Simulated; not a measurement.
# MgO (Fm-3m): Mg_i (8-fold void), q = +2

How does the lattice of MgO (Fm-3m) respond to Mg_i (8-fold void) at charge +2, and which states lie at the filling edge? The model is a cell of 54 host atoms with 1 Mg put in.

Main program and level: unnamed code; plane-wave PAW DFT, r2SCAN; relaxation and single points of a defect supercell at fixed charge in a uniform background.

## Step 1: Starting point

The cell holds 55 atoms: 28 Mg and 27 O. Its edges and angles: a = 8.925 Å, b = 8.925 Å, c = 8.925 Å, α = 60.0°, β = 60.0°, γ = 60.0°. It derives from MgO (space group Fm-3m). Nearest the centre at fractional (0.250, 0.250, 0.917): Mg55 at 0.00 Å, Mg25 at 1.82 Å, O2 at 1.82 Å, Mg19 at 1.82 Å, O24 at 1.82 Å, O12 at 1.82 Å, Mg7 at 1.82 Å, Mg29 at 1.82 Å. The cell carries charge +2.

Coordinates:

```xyz
55
Lattice="0.0000 6.3112 6.3112 6.3112 0.0000 6.3112 6.3112 6.3112 0.0000" Properties=species:S:1:pos:R:3 pbc="T T T"
Mg    0.0000    0.0000    0.0000
O     2.1037    2.1037    2.1037
Mg    2.1037    2.1037    0.0000
O     4.2075    4.2075    2.1037
Mg    4.2075    4.2075    0.0000
O     6.3112    6.3112    2.1037
Mg    2.1037    0.0000    2.1037
O     4.2075    2.1037    4.2075
Mg    4.2075    2.1037    2.1037
O     6.3112    4.2075    4.2075
Mg    6.3112    4.2075    2.1037
O     8.4150    6.3112    4.2075
Mg    4.2075    0.0000    4.2075
O     6.3112    2.1037    6.3112
Mg    6.3112    2.1037    4.2075
O     8.4150    4.2075    6.3112
Mg    8.4150    4.2075    4.2075
O    10.5187    6.3112    6.3112
Mg    0.0000    2.1037    2.1037
O     2.1037    4.2075    4.2075
Mg    2.1037    4.2075    2.1037
O     4.2075    6.3112    4.2075
Mg    4.2075    6.3112    2.1037
O     6.3112    8.4150    4.2075
Mg    2.1037    2.1037    4.2075
O     4.2075    4.2075    6.3112
Mg    4.2075    4.2075    4.2075
O     6.3112    6.3112    6.3112
Mg    6.3112    6.3112    4.2075
O     8.4150    8.4150    6.3112
Mg    4.2075    2.1037    6.3112
O     6.3112    4.2075    8.4150
Mg    6.3112    4.2075    6.3112
O     8.4150    6.3112    8.4150
Mg    8.4150    6.3112    6.3112
O    10.5187    8.4150    8.4150
Mg    0.0000    4.2075    4.2075
O     2.1037    6.3112    6.3112
Mg    2.1037    6.3112    4.2075
O     4.2075    8.4150    6.3112
Mg    4.2075    8.4150    4.2075
O     6.3112   10.5187    6.3112
Mg    2.1037    4.2075    6.3112
O     4.2075    6.3112    8.4150
Mg    4.2075    6.3112    6.3112
O     6.3112    8.4150    8.4150
Mg    6.3112    8.4150    6.3112
O     8.4150   10.5187    8.4150
Mg    4.2075    4.2075    8.4150
O     6.3112    6.3112   10.5187
Mg    6.3112    6.3112    8.4150
O     8.4150    8.4150   10.5187
Mg    8.4150    8.4150    8.4150
O    10.5187   10.5187   10.5187
Mg    7.3631    7.3631    3.1556
```

The host's dielectric constants go in as inputs: 3.24 for the electrons alone, 10.37 with the ions, from a response run on this crystal (DFPT, PBEsol) at that run's own cell.

The cell's shortest repeat is 8.9 Å.

## Step 2: Relaxation, r2SCAN

Each atom starts 0.05 Å or so off its site in a random direction: a symmetric start keeps its symmetry, and would miss off-centre moves and Jahn–Teller distortions. Forces are taken at one point at (¼, ¼, ¼). The cell holds 2 electrons fewer than the neutral one, with a uniform background that keeps it neutral on the whole.

qp2.relax/input.yaml reads:

```yaml
crystal:
  lattice:
    - [0.0, 2.10374764, 2.10374764]
    - [2.10374764, 0.0, 2.10374764]
    - [2.10374764, 2.10374764, 0.0]
  atoms:
    - { symbol: Mg, position: [0.0, 0.0, 0.0] }
    - { symbol: O, position: [0.5, 0.5, 0.5] }
  supercell: [3, 3, 3]
  defects: [{ interstitial: { symbol: Mg, position: [0.25, 0.25, 0.916667] } }]
total_charge: 2
basis:
  ecutwfc: 500
  xc_grid: 2
hamiltonian:
  xc: r2scan
  pseudopotentials: { kind: paw, paw: { folder: soft_1 } }
kpoints:
  mp_grid: { grid: [1, 1, 1], shift: [0.25, 0.25, 0.25] }
scf:
  occupations: { method: fixed }
  max_iter: 80
output:
  forces: true
  charged_corrections: { epsilon: 3.24, static_epsilon: 10.37 }
relax:
  f_tol: 0.02
  max_steps: 80
  random_displacement: { amplitude: 0.05, seed: 1106 }
checkpoint:
  write: "../qp2.relax.run"
  compress: false
  write_wavefunctions: true
  write_every: 100000
```

The run is started by

```
> dft run input.yaml --threads 4 --pin off --max-ram 7536MiB --backend cpu --events-out ev --progress --plain --runs-dir out
```

Numbers of over 12 decimals in the logs are rounded to 6 here.

Output:

```text
[... repeated set-up lines and file paths are left out, and long positions are rounded to six places ...]
Engine: dft, x86_64-unknown-linux-gnu
Pseudopotentials: kind: paw
Pseudopotential: Mg, paw, valence charge 10, recommended cutoff 500 eV (meta_gga), soft_1/Mg.paw
Pseudopotential: O, paw, valence charge 6, recommended cutoff 500 eV (meta_gga), soft_1/O.paw
Functional definition: r2SCAN
  parameter k0 = 0.174
  parameter k1 = 0.065
  parameter a1 = 4.9479
  exchange = r2scan_x(k0 = k0, k1 = k1, a1 = a1)
  correlation = r2scan_c
Crystal: 55 atoms, lattice volume = 502.776 Å³
Basis set: ecut = 500 eV, 12675 PW (Γ), exchange–correlation on 144×144×144 points (8 copies of the dense FFT grid, shifted against one another)
Bands: 275, of which v1, the nominal top of the filled ones, is band 220 counted from 1 (219 counted from 0)
Symmetry: 1 space group operations
k-points: 1
Non-local potential: Mg, projectors of the file, l = 0: 3, l = 1: 2, l = 2: 1
Non-local potential: O, projectors of the file, l = 0: 2, l = 1: 2, l = 2: 1
PAW form: soft (Blöchl's): semilocal exchange-correlation on the pseudo side does not see the compensation charge
PAW frozen core: Mg, regenerated for the run's functional (the file was generated under x = pbe(κ = 0.804, μ = 0.219515), c = pbe(β = 0.066725))
PAW frozen core: O, regenerated for the run's functional (the file was generated under x = pbe(κ = 0.804, μ = 0.219515), c = pbe(β = 0.066725))
PAW one-centre angular grid: Mg, 302 points (default); XC on 224 Gauss nodes
PAW one-centre angular grid: O, 302 points (default); XC on 160 Gauss nodes
Initial density: superposition of atomic densities (chi_scale 0.1, normalization cell, long waves kept (reshape's long-wave potential 0.27 eV rms))
Initial wavefunctions: pseudopotential atomic-orbital guess
Functional: x = r2scan, c = r2scan; τ floored in thin density (d = 2e-4 eV/Å³)
SCF iter   1: F=—  HF=-69376.780888 eV  |F-HF|=—  |Δ(HF+E_count)|=         —  Δρ=9.03e-2  dr2=2.36e1  dr2_τ=1.98e0  ethr=3.10e-3  ⟨swp⟩=5.0  Hψ=898  notcnv=0  defer=53
preconditioner: auto → Resta (q_TF=auto, 2.668 Å⁻¹)  ε∞=3.1  [insulator: Δε(μ)=4.636 eV  Ē_g=16.996 eV  n_scr=168 (ndim 8)  ℏωp=24.3 eV  f_vac=0.000  ε∞_Penn≈3.1]
SCF iter   2: F=—  HF=-69382.008786 eV  |F-HF|=—  |Δ(HF+E_count)|=    5.23e0  Δρ=4.54e-2  dr2=6.67e0  dr2_τ=2.87e-1  ethr=3.10e-3  ⟨swp⟩=3.0  Hψ=492  notcnv=0  defer=53
SCF iter   3: F=—  HF=-69386.101548 eV  |F-HF|=—  |Δ(HF+E_count)|=    4.09e0  Δρ=1.04e-2  dr2=3.35e-1  dr2_τ=3.77e-2  ethr=1.52e-3  ⟨swp⟩=3.0  Hψ=419  notcnv=0  defer=53
SCF iter   4: F=—  HF=-69386.338315 eV  |F-HF|=—  |Δ(HF+E_count)|=   2.37e-1  Δρ=3.94e-3  dr2=5.73e-2  dr2_τ=8.34e-3  ethr=7.61e-5  ⟨swp⟩=3.0  Hψ=405  notcnv=0  defer=53
SCF iter   5: F=—  HF=-69386.332917 eV  |F-HF|=—  |Δ(HF+E_count)|=   5.40e-3  Δρ=8.69e-4  dr2=1.94e-3  dr2_τ=1.66e-4  ethr=1.30e-5  ⟨swp⟩=3.0  Hψ=417  notcnv=0  defer=53
SCF iter   6: F=—  HF=-69386.336604 eV  |F-HF|=—  |Δ(HF+E_count)|=   3.69e-3  Δρ=2.03e-4  dr2=1.36e-4  dr2_τ=1.72e-5  ethr=4.41e-7  ⟨swp⟩=2.0  Hψ=335  notcnv=0  defer=53
SCF iter   7: F=-69386.336621 eV  HF=-69386.336618 eV  |F-HF|=2.41e-6  |Δ(HF+E_count)|=   1.48e-5  Δρ=5.86e-5  dr2=9.94e-6  dr2_τ=1.49e-6  ethr=2.27e-9  ⟨swp⟩=3.0  Hψ=1068  notcnv=0
SCF 1 converged in 7 iterations: F = -69386.336621 eV  dr2 = 9.94e-6
  greatest PAW one-centre occupation: 1.001 electrons in one spin orbital (limit 2), on the Mg atom at site 54 (counted from 0), in its partial waves of l = 1
relax step   1: F+E_penalty+E_count = -69386.33662082 eV  Δ(F+E_penalty+E_count) = +0.000e0 eV  max|allowed force component| = 7.883e0 eV/Å  Δτ_max = 0.0000 Å  (7 SCF iters, dr2 threshold 1.00e-5 eV, accepted)
[... the SCF cycles and remarks between the steps are left out from here to the last step ...]
relax step   2: F+E_penalty+E_count = -69392.44688085 eV  Δ(F+E_penalty+E_count) = -6.110e0 eV  max|allowed force component| = 4.469e0 eV/Å  Δτ_max = 0.1590 Å  (6 SCF iters, dr2 threshold 1.00e-4 eV, accepted)
relax step   3: F+E_penalty+E_count = -69395.54206687 eV  Δ(F+E_penalty+E_count) = -3.095e0 eV  max|allowed force component| = 1.244e0 eV/Å  Δτ_max = 0.2000 Å  (6 SCF iters, dr2 threshold 1.00e-4 eV, accepted)
relax step   4: F+E_penalty+E_count = -69395.85694014 eV  Δ(F+E_penalty+E_count) = -3.149e-1 eV  max|allowed force component| = 7.885e-2 eV/Å  Δτ_max = 0.1049 Å  (6 SCF iters, dr2 threshold 1.00e-4 eV, accepted)
relax step   5: F+E_penalty+E_count = -69395.85846276 eV  Δ(F+E_penalty+E_count) = -1.523e-3 eV  max|allowed force component| = 2.184e-2 eV/Å  Δτ_max = 0.0111 Å  (6 SCF iters, accepted)
relax step   6: F+E_penalty+E_count = -69395.85846793 eV  Δ(F+E_penalty+E_count) = -5.164e-6 eV  max|allowed force component| = 2.338e-2 eV/Å  Δτ_max = 0.0044 Å  (5 SCF iters, accepted)
SCF iter   1: F=—  HF=-69395.857880 eV  |F-HF|=—  |Δ(HF+E_count)|=         —  Δρ=2.57e-4  dr2=1.63e-4  dr2_τ=3.70e-4  ethr=3.57e-7  ⟨swp⟩=5.0  Hψ=762  notcnv=0  defer=53
SCF iter   2: F=—  HF=-69395.857901 eV  |F-HF|=—  |Δ(HF+E_count)|=   2.09e-5  Δρ=1.33e-4  dr2=3.81e-5  dr2_τ=3.77e-6  ethr=3.71e-8  ⟨swp⟩=2.0  Hψ=488  notcnv=0  defer=53
SCF iter   3: F=—  HF=-69395.858498 eV  |F-HF|=—  |Δ(HF+E_count)|=   5.97e-4  Δρ=3.43e-5  dr2=3.98e-6  dr2_τ=6.95e-7  ethr=8.66e-9  ⟨swp⟩=2.0  Hψ=414  notcnv=0  defer=46
SCF iter   4: F=—  HF=-69395.858499 eV  |F-HF|=—  |Δ(HF+E_count)|=   1.11e-6  Δρ=7.90e-6  dr2=1.15e-7  dr2_τ=1.05e-8  ethr=9.06e-10  ⟨swp⟩=2.0  Hψ=449  notcnv=0  defer=46
SCF iter   5: F=-69395.858499 eV  HF=-69395.858499 eV  |F-HF|=3.06e-9  |Δ(HF+E_count)|=   1.08e-7  Δρ=1.56e-6  dr2=9.10e-9  dr2_τ=1.60e-9  ethr=2.27e-11  ⟨swp⟩=4.0  Hψ=791  notcnv=0
SCF 7 converged in 5 iterations: F = -69395.858499 eV  dr2 = 9.10e-9
relax step   7: F+E_penalty+E_count = -69395.85849947 eV  Δ(F+E_penalty+E_count) = -3.155e-5 eV  max|allowed force component| = 1.488e-2 eV/Å  Δτ_max = 0.0040 Å  (5 SCF iters, accepted)
NSCF: frozen V_eff on 1 k-points
the band table was solved once a step of the walk had ended and its energy, with any forces and stress, was formed, with the checks that follow a solve (1131 applications of the Hamiltonian). They found nothing against the state; [...]
iter 1 solved again at ethr=2.06e-12 eV; its pass at ethr=3.10e-3 eV (dr2=9.07e-9 eV) is discarded
SCF iter   1: F=—  HF=-69395.858499 eV  |F-HF|=—  |Δ(HF+E_count)|=         —  Δρ=1.56e-6  dr2=9.08e-9  dr2_τ=1.60e-9  ethr=2.06e-12  ⟨swp⟩=2.0  Hψ=831  notcnv=0
SCF iter   2: F=-69395.858499 eV  HF=-69395.858499 eV  |F-HF|=5.97e-10  |Δ(HF+E_count)|=  1.16e-10  Δρ=5.92e-7  dr2=1.47e-9  dr2_τ=2.12e-10  ethr=2.06e-12  ⟨swp⟩=3.0  Hψ=583  notcnv=0
SCF 8 converged in 2 iterations: F = -69395.858499 eV  dr2 = 1.47e-9
NSCF: frozen V_eff on 1 k-points
the band table was solved once a step of the walk had ended and its energy, with any forces and stress, was formed, with the checks that follow a solve (796 applications of the Hamiltonian). They found nothing against the state; [...]
SCF converged after 2 iterations
Free energy (F): -69395.858499 eV
Harris-Foulkes:  -69395.858499 eV  (|F-HF|=5.97e-10)
Internal energy: -69395.858499 eV  (E = F + TS)
E sigma→0 (E₀):  -69395.858499 eV
Fermi energy:    7.957761 eV
--- Per-component energies (eV) ---
  E_band       = -8635.647358
  E_kinetic    = 6672.001340
  E_local      = -47065.747044  (includes V_loc(G=0)·N_el)
  E_nonlocal   = 6853.664008
  E_hartree    = 15675.839334
  E_xc         = -2680.594302
  E_vxc        = -3861.164248  (∫ρ·V_xc dr)
  E_paw        = -12968.388530  (= ΣΔE_a)
  E_vpaw       = -2832.375409  (= ΣTr[D̂ρ^β])
  E_aug_tail   = 0.007366  (compensation charges beyond the density's cutoff)
  E_vtau       = 246.287929  (kinetic-family band-sum trace: ∫τ·v_τ [+ j·A + Jᵃ·Aᵃ] dr)
  E_ewald      = -35881.044436
  E_core_change = -1.596236  (= ΣΔE_core)
  E_smearing   = -0.000000  (= −TS)
  E_closure    = 0.000000  (closes the sum)
  E_deformation_potential = 37.642106  (in the stress; not in F)
  Σ components = -69395.858499   (vs F -69395.858499, Δ=0.00e0)
--- Forces (eV/Å), atoms counted from 1 ---
  atom   1  Mg    -0.00004513    -0.00019687    -0.00003062
  atom   2  O     -0.00263020    -0.00142326     0.00359179
  [... 3 atoms left out ...]
  atom   6  O     -0.00163380    -0.00198887    -0.00097195
  atom   7  Mg    -0.00131598     0.00191679     0.00280945
  atom   8  O     -0.00014211     0.00062043     0.00019960
  [... 3 atoms left out ...]
  atom  12  O      0.00738157    -0.00768422     0.00703784
  [... 6 atoms left out ...]
  atom  19  Mg    -0.00205798     0.00096133    -0.00415934
  [... 4 atoms left out ...]
  atom  24  O      0.00690398    -0.00585181    -0.00772726
  atom  25  Mg     0.00244060    -0.00207717     0.00216373
  [... 3 atoms left out ...]
  atom  29  Mg     0.00250752    -0.00028661     0.00015981
  [... 25 atoms left out ...]
  atom  55  Mg    -0.00826932     0.01522431    -0.00114439
  max |Σ_I F_I| component: 1.70e-2 eV/Å
--- Charged-cell corrections in eV (Makov–Payne, q = +2.000 e, ε = 10.370) ---
  F (periodic)     = -69395.858499  (uncorrected; the corrections below are reported, never added to it)
  E_corr1          = +1.008752  (monopole, q²α_M/2εL)
  F Makov-Payne    = -69394.849747  (F + E_corr1; no measured alignment; for a localised charge, not one spread in a band: unchecked)
  no potential alignment in this run, which stands beside a crystal: run the host's input off dft write-host-input, and read the two finished runs by dft place-levels (neither reads a slab, a wire or a sheet, whose cell leaves a vacuum)
--- Band table (eV) ---
  k-point 0: bands = ["-67.7618", "-67.5816", "-67.5739", "-67.5733", [... 267 left out ...] "21.5262", "21.5262", "21.6001", "21.7267"]
--- Relaxed structure (7 steps of the walk, 7 accepted, 0 SCFs on fresh bases) ---
  F+E_penalty+E_count = -69395.85849947 eV   max|allowed force component| = 1.488e-2 eV/Å
  atoms:
    - { symbol: Mg, position: [-0.001716, -0.002341, 0.001182] }
    - { symbol: O, position: [0.166620, 0.166020, 0.168513] }
    [... 3 atoms left out ...]
    - { symbol: O, position: [0.166793, 0.166157, 0.833310] }
    - { symbol: Mg, position: [-0.054796, 0.351449, 0.018610] }
    - { symbol: O, position: [0.165866, 0.502328, 0.169457] }
    [... 3 atoms left out ...]
    - { symbol: O, position: [0.166644, 0.501382, 0.833155] }
    [... 6 atoms left out ...]
    - { symbol: Mg, position: [0.352050, -0.055209, 0.018523] }
    [... 4 atoms left out ...]
    - { symbol: O, position: [0.501994, 0.166037, 0.833139] }
    - { symbol: Mg, position: [0.352526, 0.351823, 0.019022] }
    [... 3 atoms left out ...]
    - { symbol: Mg, position: [0.352092, 0.351409, 0.611783] }
    [... 25 atoms left out ...]
    - { symbol: Mg, position: [0.250622, 0.250242, 0.917213] }
```

It took 92 s on 4 threads of Intel Xeon Platinum 8259CL at 2.50GHz (Skylake/Cascade Lake), shared host; peak memory 1.6 GiB.

The steps of the relaxation:

```tsv
step	energy less that of the first step (eV)	largest force component (eV/Å)
1	0.0000	7.8826
2	-6.1103	4.4685
3	-9.2054	1.2438
4	-9.5203	0.0788
5	-9.5218	0.0218
6	-9.5218	0.0234
7	-9.5219	0.0149
```

The atoms that moved most (Å, from the sites as typed, ahead of the random displacement, the mean shift of all atoms taken out):

```tsv
atom	dx	dy	dz	length
Mg25	0.236	0.236	0.236	0.409
Mg7	0.231	-0.233	-0.234	0.403
Mg29	-0.233	-0.233	0.230	0.402
Mg19	-0.233	0.230	-0.232	0.401
O20	0.008	0.031	0.008	0.033
O30	0.008	0.008	0.031	0.033
O8	0.031	0.008	0.008	0.033
O38	0.007	-0.007	-0.031	0.033
```

The largest force component ends at 0.0149 eV/Å, within the tolerance of 0.02 eV/Å. The energy fell by 9.52 eV, counted from the randomly displaced start.

Neighbours of Mg55 at the end:

```tsv
atom	distance (Å)
O12	1.830
O2	1.831
O24	1.832
O6	1.835
Mg25	2.225
Mg7	2.226
Mg29	2.226
Mg19	2.226
```

(Continued in part 2 of 2.)

[Logs are printed without paths, hosts, clocks, repeated set-up lines and the standing remarks that a program may print on its own settings, such as how far it seeks lower states.]

[Hosts, paths, dates, database ids (printed as entryN), source tags and the programs' standing remarks are cut or masked in the printed files.]

[A defect's name tells the site on which it was built; relaxed atoms can leave that site.]

[For some hosts the program warned that the k-mesh of the response run may be too coarse for force constants and the static dielectric constant; such warnings are not shown here.]
